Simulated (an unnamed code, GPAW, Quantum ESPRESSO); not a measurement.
# Simulated XPS, UPS and emission spectra of NbP, part 4 of 9

Aim: the valence spectrum of NbP from He I to hard X-rays, and which orbitals make each feature.

unnamed code, Quantum ESPRESSO 7.5 and GPAW 26.7.0; DFT, PBE, plane-wave PAW, default files, scalar-relativistic (the session's first sound run).

So far. Step 3 (With spin–orbit coupling): Of the bands kept, 3 cross the Fermi level on this path (spinor bands, one electron each). Step 6 (The same cell in Quantum ESPRESSO): The run ends at a pressure of -1.36 GPa, with forces up to 0.012 eV/Å.

**7. Quantum ESPRESSO: denser mesh**

Level of this step: DFT, PBE, plane waves, ultrasoft GBRV pseudopotentials, scalar-relativistic (Quantum ESPRESSO).

The levels for the density of states are solved on the fixed potential, without another SCF cycle.

nscf.in

```
&control
  calculation = 'nscf'
  prefix = 'pes'
  outdir = './tmp'
  pseudo_dir = './pp'
  verbosity = 'high'
/
&system
  ibrav = 0
  nat = 4
  ntyp = 2
  ecutwfc = 40.0
  ecutrho = 200.0
  occupations = 'smearing'
  nbnd = 30
  smearing = 'fd'
  degauss = 0.00147
/
&electrons
  conv_thr = 4e-09
  mixing_beta = 0.5
  electron_maxstep = 120
  diago_full_acc = .true.
/
ATOMIC_SPECIES
Nb 92.9064 nb_pbe_v1.uspp.F.UPF
P 30.9738 p_pbe_v1.5.uspp.F.UPF
CELL_PARAMETERS angstrom
 -1.674923254 1.674923254 5.740108176
 1.674923254 -1.674923254 5.740108176
 1.674923254 1.674923254 -5.740108176
ATOMIC_POSITIONS crystal
Nb 0.249880800 0.749880800 0.500000000
Nb 0.499880800 0.499880800 0.000000000
P 0.832747770 0.332747770 0.500000000
P 0.082747770 0.082747770 0.000000000
K_POINTS automatic
16 16 16 0 0 0
```

Command:

```bash
$ OMP_NUM_THREADS=1 mpirun -n 4 pw.x -nk 4 -in nscf.in > nscf.out
```

The log of the run:

```text
[banner, memory and clock lines left out]
Program PWSCF v.7.5 starts

          URL

     Atomic positions and unit cell read from directory:
     ./tmp/pes.save/

     Message from routine setup:
     using ibrav=0 with symmetry is DISCOURAGED, use correct ibrav instead

     G-vector sticks info

     bravais-lattice index     =            0
     lattice parameter (alat)  =      11.7345  a.u.
     unit-cell volume          =     434.6768 (a.u.)^3
     number of atoms/cell      =            4
     number of atomic types    =            2
     number of electrons       =        36.00
     number of Kohn-Sham states=           30
     kinetic-energy cutoff     =      40.0000  Ry
     charge density cutoff     =     200.0000  Ry
     Exchange-correlation=  SLA  PW   PBX  PBC
                           (   1   4   3   4   0   0   0)

     celldm(1)=  11.734511  celldm(2)=   0.000000  celldm(3)=   0.000000
     celldm(4)=   0.000000  celldm(5)=   0.000000  celldm(6)=   0.000000

     crystal axes: (cart. coord. in units of alat)
               a(1) = (  -0.269730   0.269730   0.924387 )
               a(2) = (   0.269730  -0.269730   0.924387 )
               a(3) = (   0.269730   0.269730  -0.924387 )

     reciprocal axes: (cart. coord. in units 2 pi/alat)
               b(1) = ( -0.000000  1.853708  0.540899 )
               b(2) = (  1.853708 -0.000000  0.540899 )
               b(3) = (  1.853708  1.853708  0.000000 )

     PseudoPot. # 1 for Nb read from file:
     ./pp/nb_pbe_v1.uspp.F.UPF
     Pseudo is Ultrasoft + core correction, Zval = 13.0
     Generated by new atomic code, or converted to UPF format
     Using radial grid of  887 points,  6 beta functions with:
                l(1) =   0
                l(2) =   0
                l(3) =   1
                l(4) =   1
                l(5) =   2
                l(6) =   2
     Q(r) pseudized with  6 coefficients,  rinner =    1.000   1.000   1.000
                                                       1.000   1.000

     PseudoPot. # 2 for P  read from file:
     ./pp/p_pbe_v1.5.uspp.F.UPF
     Pseudo is Ultrasoft + core correction, Zval =  5.0
     Generated by new atomic code, or converted to UPF format
     Using radial grid of  903 points,  6 beta functions with:
                l(1) =   0
                l(2) =   0
                l(3) =   1
                l(4) =   1
                l(5) =   2
                l(6) =   2
     Q(r) pseudized with  8 coefficients,  rinner =    1.300   1.300   1.300
                                                       1.300   1.300

     atomic species   valence    mass     pseudopotential
     Nb               13.00    92.90640     Nb( 1.00)
     P                 5.00    30.97380     P ( 1.00)

      8 Sym. Ops. (no inversion) found ( 4 have fractional translation)

                                    s                        frac. trans.

      isym =  1     identity

 cryst.   s( 1) = (     1          0          0      )
                  (     0          1          0      )
                  (     0          0          1      )

 cart.    s( 1) = (  1.0000000 -0.0000000  0.0000000 )
                  ( -0.0000000  1.0000000 -0.0000000 )
                  ( -0.0000000  0.0000000  1.0000000 )

      isym =  2     180 deg rotation - cart. axis [0,0,1]

 cryst.   s( 2) = (     0          1          0      )
                  (     1          0          0      )
                  (    -1         -1         -1      )

 cart.    s( 2) = ( -1.0000000  0.0000000  0.0000000 )
                  (  0.0000000 -1.0000000 -0.0000000 )
                  ( -0.0000000 -0.0000000  1.0000000 )

      isym =  3      90 deg rotation - cart. axis [0,0,-1]

 cryst.   s( 3) = (     1          1          1      )    f =(  0.2500000 )
                  (     0          0         -1      )       ( -0.2500000 )
                  (    -1          0          0      )       (  0.5000000 )

 cart.    s( 3) = (  0.0000000  1.0000000  0.0000000 )    f =( -0.0000000 )
                  ( -1.0000000 -0.0000000 -0.0000000 )       (  0.2697297 )
                  ( -0.0000000  0.0000000  1.0000000 )       ( -0.4621936 )

      isym =  4      90 deg rotation - cart. axis [0,0,1]

 cryst.   s( 4) = (     0          0         -1      )    f =(  0.2500000 )
                  (     1          1          1      )       ( -0.2500000 )
                  (     0         -1          0      )       (  0.5000000 )

 cart.    s( 4) = ( -0.0000000 -1.0000000  0.0000000 )    f =( -0.0000000 )
                  (  1.0000000 -0.0000000 -0.0000000 )       (  0.2697297 )
                  (  0.0000000 -0.0000000  1.0000000 )       ( -0.4621936 )

      isym =  5     inv. 180 deg rotation - cart. axis [0,1,0]

 cryst.   s( 5) = (     0          0         -1      )
                  (     1          1          1      )
                  (    -1          0          0      )

 cart.    s( 5) = (  1.0000000  0.0000000  0.0000000 )
                  ( -0.0000000 -1.0000000 -0.0000000 )
                  (  0.0000000 -0.0000000  1.0000000 )

      isym =  6     inv. 180 deg rotation - cart. axis [1,0,0]

 cryst.   s( 6) = (     1          1          1      )
                  (     0          0         -1      )
                  (     0         -1          0      )

 cart.    s( 6) = ( -1.0000000 -0.0000000  0.0000000 )
                  ( -0.0000000  1.0000000 -0.0000000 )
                  ( -0.0000000  0.0000000  1.0000000 )

      isym =  7     inv. 180 deg rotation - cart. axis [1,1,0]

 cryst.   s( 7) = (     1          0          0      )    f =(  0.2500000 )
                  (     0          1          0      )       ( -0.2500000 )
                  (    -1         -1         -1      )       (  0.5000000 )

 cart.    s( 7) = (  0.0000000 -1.0000000  0.0000000 )    f =( -0.0000000 )
                  ( -1.0000000  0.0000000 -0.0000000 )       (  0.2697297 )
                  ( -0.0000000 -0.0000000  1.0000000 )       ( -0.4621936 )

      isym =  8     inv. 180 deg rotation - cart. axis [1,-1,0]

 cryst.   s( 8) = (     0          1          0      )    f =(  0.2500000 )
                  (     1          0          0      )       ( -0.2500000 )
                  (     0          0          1      )       (  0.5000000 )

 cart.    s( 8) = ( -0.0000000  1.0000000  0.0000000 )    f =( -0.0000000 )
                  (  1.0000000 -0.0000000 -0.0000000 )       (  0.2697297 )
                  (  0.0000000 -0.0000000  1.0000000 )       ( -0.4621936 )

   Cartesian axes

     site n.     atom                  positions (alat units)
         1        Nb     tau(   1) = (   0.2697297   0.0000000   0.4619732  )
         2        Nb     tau(   2) = (  -0.0000000   0.0000000   0.9241669  )
[...]
1.0000   1.0000   1.0000   1.0000   1.0000   1.0000   1.0000   1.0000
     1.0000   1.0000   0.0000   0.0000   0.0000   0.0000   0.0000   0.0000
     0.0000   0.0000   0.0000   0.0000   0.0000   0.0000

          k = 0.2317 0.2317 0.0000 (  1861 PWs)   bands (ev):

   -40.0172 -39.9833 -16.2684 -16.1338 -16.1229 -15.9907 -15.9810 -15.9062
     2.6258   4.7328   9.0203  11.3281  12.1767  12.3905  12.4344  13.1172
    13.8361  13.9446  15.2975  15.6902  17.4140  17.7169  18.6391  18.7984
    18.9066  19.8234  21.9591  22.9271  22.9916  24.2819

     occupation numbers
     1.0000   1.0000   1.0000   1.0000   1.0000   1.0000   1.0000   1.0000
[...]
0.0000   0.0000   0.0000   0.0000   0.0000   0.0000

          k = 0.3476 0.3476 0.0000 (  1865 PWs)   bands (ev):

[...]
19.1258  20.3500  22.7062  23.0717  23.6838  24.3576

     occupation numbers
[...]
0.0000   0.0000   0.0000   0.0000   0.0000   0.0000

          k = 0.4634 0.4634 0.0000 (  1851 PWs)   bands (ev):

[...]
19.4610  20.7191  22.5049  22.9283  24.1303  24.4474

     occupation numbers
[...]
0.0000   0.0000   0.0000   0.0000   0.0000   0.0000

          k = 0.5793 0.5793 0.0000 (  1847 PWs)   bands (ev):

[...]
19.8547  20.9524  21.6891  22.0849  23.6409  24.7978

     occupation numbers
[...]
0.0000   0.0000   0.0000   0.0000   0.0000   0.0000

          k = 0.6951 0.6951 0.0000 (  1843 PWs)   bands (ev):

[...]
20.3152  20.6600  21.1501  21.7426  22.7773  24.3537

     occupation numbers
[...]
0.0000   0.0000   0.0000   0.0000   0.0000   0.0000

          k = 0.8110 0.8110 0.0000 (  1851 PWs)   bands (ev):

[...]
20.1287  21.1927  21.2229  21.6658  22.3258  23.4882

     occupation numbers
[...]
0.0000   0.0000   0.0000   0.0000   0.0000   0.0000

          k =-0.9269-0.9269 0.0000 (  1842 PWs)   bands (ev):

[...]
occupation numbers
[...]
k = 0.1159-0.0000 0.0338 (  1859 PWs)   bands (ev):

[...]
occupation numbers
[...]
k = 0.2317 0.1159 0.0338 (  1854 PWs)   bands (ev):

[...]
occupation numbers
[...]
k = 0.3476 0.2317 0.0338 (  1858 PWs)   bands (ev):

[...]
occupation numbers
[...]
k = 0.4634 0.3476 0.0338 (  1855 PWs)   bands (ev):

[...]
occupation numbers
[...]
k = 0.5793 0.4634 0.0338 (  1860 PWs)   bands (ev):

[...]
occupation numbers
[...]
k = 0.6951 0.5793 0.0338 (  1846 PWs)   bands (ev):

[...]
occupation numbers
[...]
k = 0.8110 0.6951 0.0338 (  1843 PWs)   bands (ev):

[...]
occupation numbers
[...]
k = 0.9269 0.8110 0.0338 (  1848 PWs)   bands (ev):

[...]
k = 0.2317-0.0000 0.0676 (  1856 PWs)   bands (ev):

[...]
k = 0.3476 0.1159 0.0676 (  1858 PWs)   bands (ev):

[...]
k = 0.1159-0.1159 0.0676 (  1858 PWs)   bands (ev):

[...]
k = 0.3476-0.0000 0.1014 (  1855 PWs)   bands (ev):

[...]
k = 0.1159-0.2317 0.1014 (  1859 PWs)   bands (ev):

[...]
k = 0.4634-0.0000 0.1352 (  1863 PWs)   bands (ev):

[...]
k = 1.1586 0.6951 0.1352 (  1841 PWs)   bands (ev):

[...]
k = 0.1159-0.3476 0.1352 (  1858 PWs)   bands (ev):

[...]
[... cut ...]
0000   1.0000
[...]
k = 0.8110 0.4634 0.2366 (  1856 PWs)   bands (ev):

[...]
k = 0.9269 0.5793 0.2366 (  1850 PWs)   bands (ev):

[...]
k = 1.0427 0.6951 0.2366 (  1841 PWs)   bands (ev):

[...]
k = 0.0000-0.3476 0.2366 (  1864 PWs)   bands (ev):

[...]
k = 0.1159-0.2317 0.2366 (  1863 PWs)   bands (ev):

[...]
k = 0.9269 0.4634 0.2704 (  1854 PWs)   bands (ev):

[...]
k = 1.0427 0.5793 0.2704 (  1851 PWs)   bands (ev):

[...]
k = 1.1586 0.6951 0.2704 (  1848 PWs)   bands (ev):

[...]
k = 0.0000-0.4634 0.2704 (  1861 PWs)   bands (ev):

[...]
k = 0.1159-0.3476 0.2704 (  1866 PWs)   bands (ev):

[...]
k = 0.2317-0.2317 0.2704 (  1858 PWs)   bands (ev):

[...]
k = 1.1586 0.5793 0.3043 (  1854 PWs)   bands (ev):

[...]
k = 0.0000-0.5793 0.3043 (  1853 PWs)   bands (ev):

[...]
k = 0.1159-0.4634 0.3043 (  1860 PWs)   bands (ev):

[...]
k = 0.2317-0.3476 0.3043 (  1859 PWs)   bands (ev):

[...]
k =-0.5793 0.5793-0.2028 (  1854 PWs)   bands (ev):

[...]
k =-1.8537-0.6951-0.2028 (  1862 PWs)   bands (ev):

[...]
k =-1.7379-0.5793-0.2028 (  1865 PWs)   bands (ev):

[...]
k =-1.6220-0.4634-0.2028 (  1863 PWs)   bands (ev):

[...]
k =-1.5061-0.3476-0.2028 (  1855 PWs)   bands (ev):

[...]
k = 0.0000 1.0427-0.1690 (  1861 PWs)   bands (ev):

[...]
k =-1.7379-0.6951-0.1690 (  1857 PWs)   bands (ev):

[...]
k =-1.6220-0.5793-0.1690 (  1856 PWs)   bands (ev):

[...]
occupation numbers
[...]
k =-1.5061-0.4634-0.1690 (  1858 PWs)   bands (ev):

[...]
occupation numbers
[...]
k = 0.0000 0.9269-0.1352 (  1865 PWs)   bands (ev):

[...]
occupation numbers
[...]
k = 0.1159 1.0427-0.1352 (  1861 PWs)   bands (ev):

[...]
occupation numbers
[...]
k =-1.6220-0.6951-0.1352 (  1853 PWs)   bands (ev):

[...]
19.7054  20.2348  21.7241  23.3590  23.9699  24.7835

     occupation numbers
[...]
0.0000   0.0000   0.0000   0.0000   0.0000   0.0000

          k =-1.5061-0.5793-0.1352 (  1857 PWs)   bands (ev):

[...]
19.7749  20.0604  21.8369  23.0477  24.0428  24.7125

     occupation numbers
[...]
0.0000   0.0000   0.0000   0.0000   0.0000   0.0000

          k =-1.3903-0.4634-0.1352 (  1855 PWs)   bands (ev):

[...]
19.9118  20.0310  22.0120  22.2807  24.1408  24.5044

     occupation numbers
[...]
0.0000   0.0000   0.0000   0.0000   0.0000   0.0000

          k = 0.0000 0.8110-0.1014 (  1862 PWs)   bands (ev):

   -39.9993 -39.9783 -16.3723 -16.2128 -16.1389 -16.0710 -15.9507 -15.9231
     4.1735   4.7312   8.8538   9.6298  11.3235  11.7424  12.6934  13.1697
    13.4886  14.6291  15.0453  16.2026  17.2991  17.4749  18.0708  19.0388
    19.3081  21.5501  21.6169  22.1869  23.6370  25.1346

     occupation numbers
     1.0000   1.0000   1.0000   1.0000   1.0000   1.0000   1.0000   1.0000
     1.0000   1.0000   1.0000   1.0000   1.0000   1.0000   1.0000   1.0000
     1.0000   1.0000   0.0034   0.0000   0.0000   0.0000   0.0000   0.0000
     0.0000   0.0000   0.0000   0.0000   0.0000   0.0000

          k = 0.1159 0.9269-0.1014 (  1862 PWs)   bands (ev):

   -39.9963 -39.9787 -16.3811 -16.2162 -16.1248 -16.0801 -15.9659 -15.9288
     4.4248   4.6176   8.7423   9.5930  11.2945  11.8263  12.5857  12.9188
    13.5235  14.5101  15.3617  16.3
```

(Continued in part 5 of 9.)

[Logs are printed without paths, hosts, clocks, repeated set-up lines and the standing remarks that a program may print on its own settings, such as how far it seeks lower states.]

[Hosts, paths, dates, database ids (printed as entryN), source tags and the programs' standing remarks are cut or masked in the printed files.]

[Maps of the electrostatic potential energy from the unnamed code leave out the sawtooth potential of an applied field or a dipole correction, so their vacuum need not be flat; work functions include it.]

[Peak lists hold at most the 14 tallest peaks of each spectrum; further lines can be left out.]
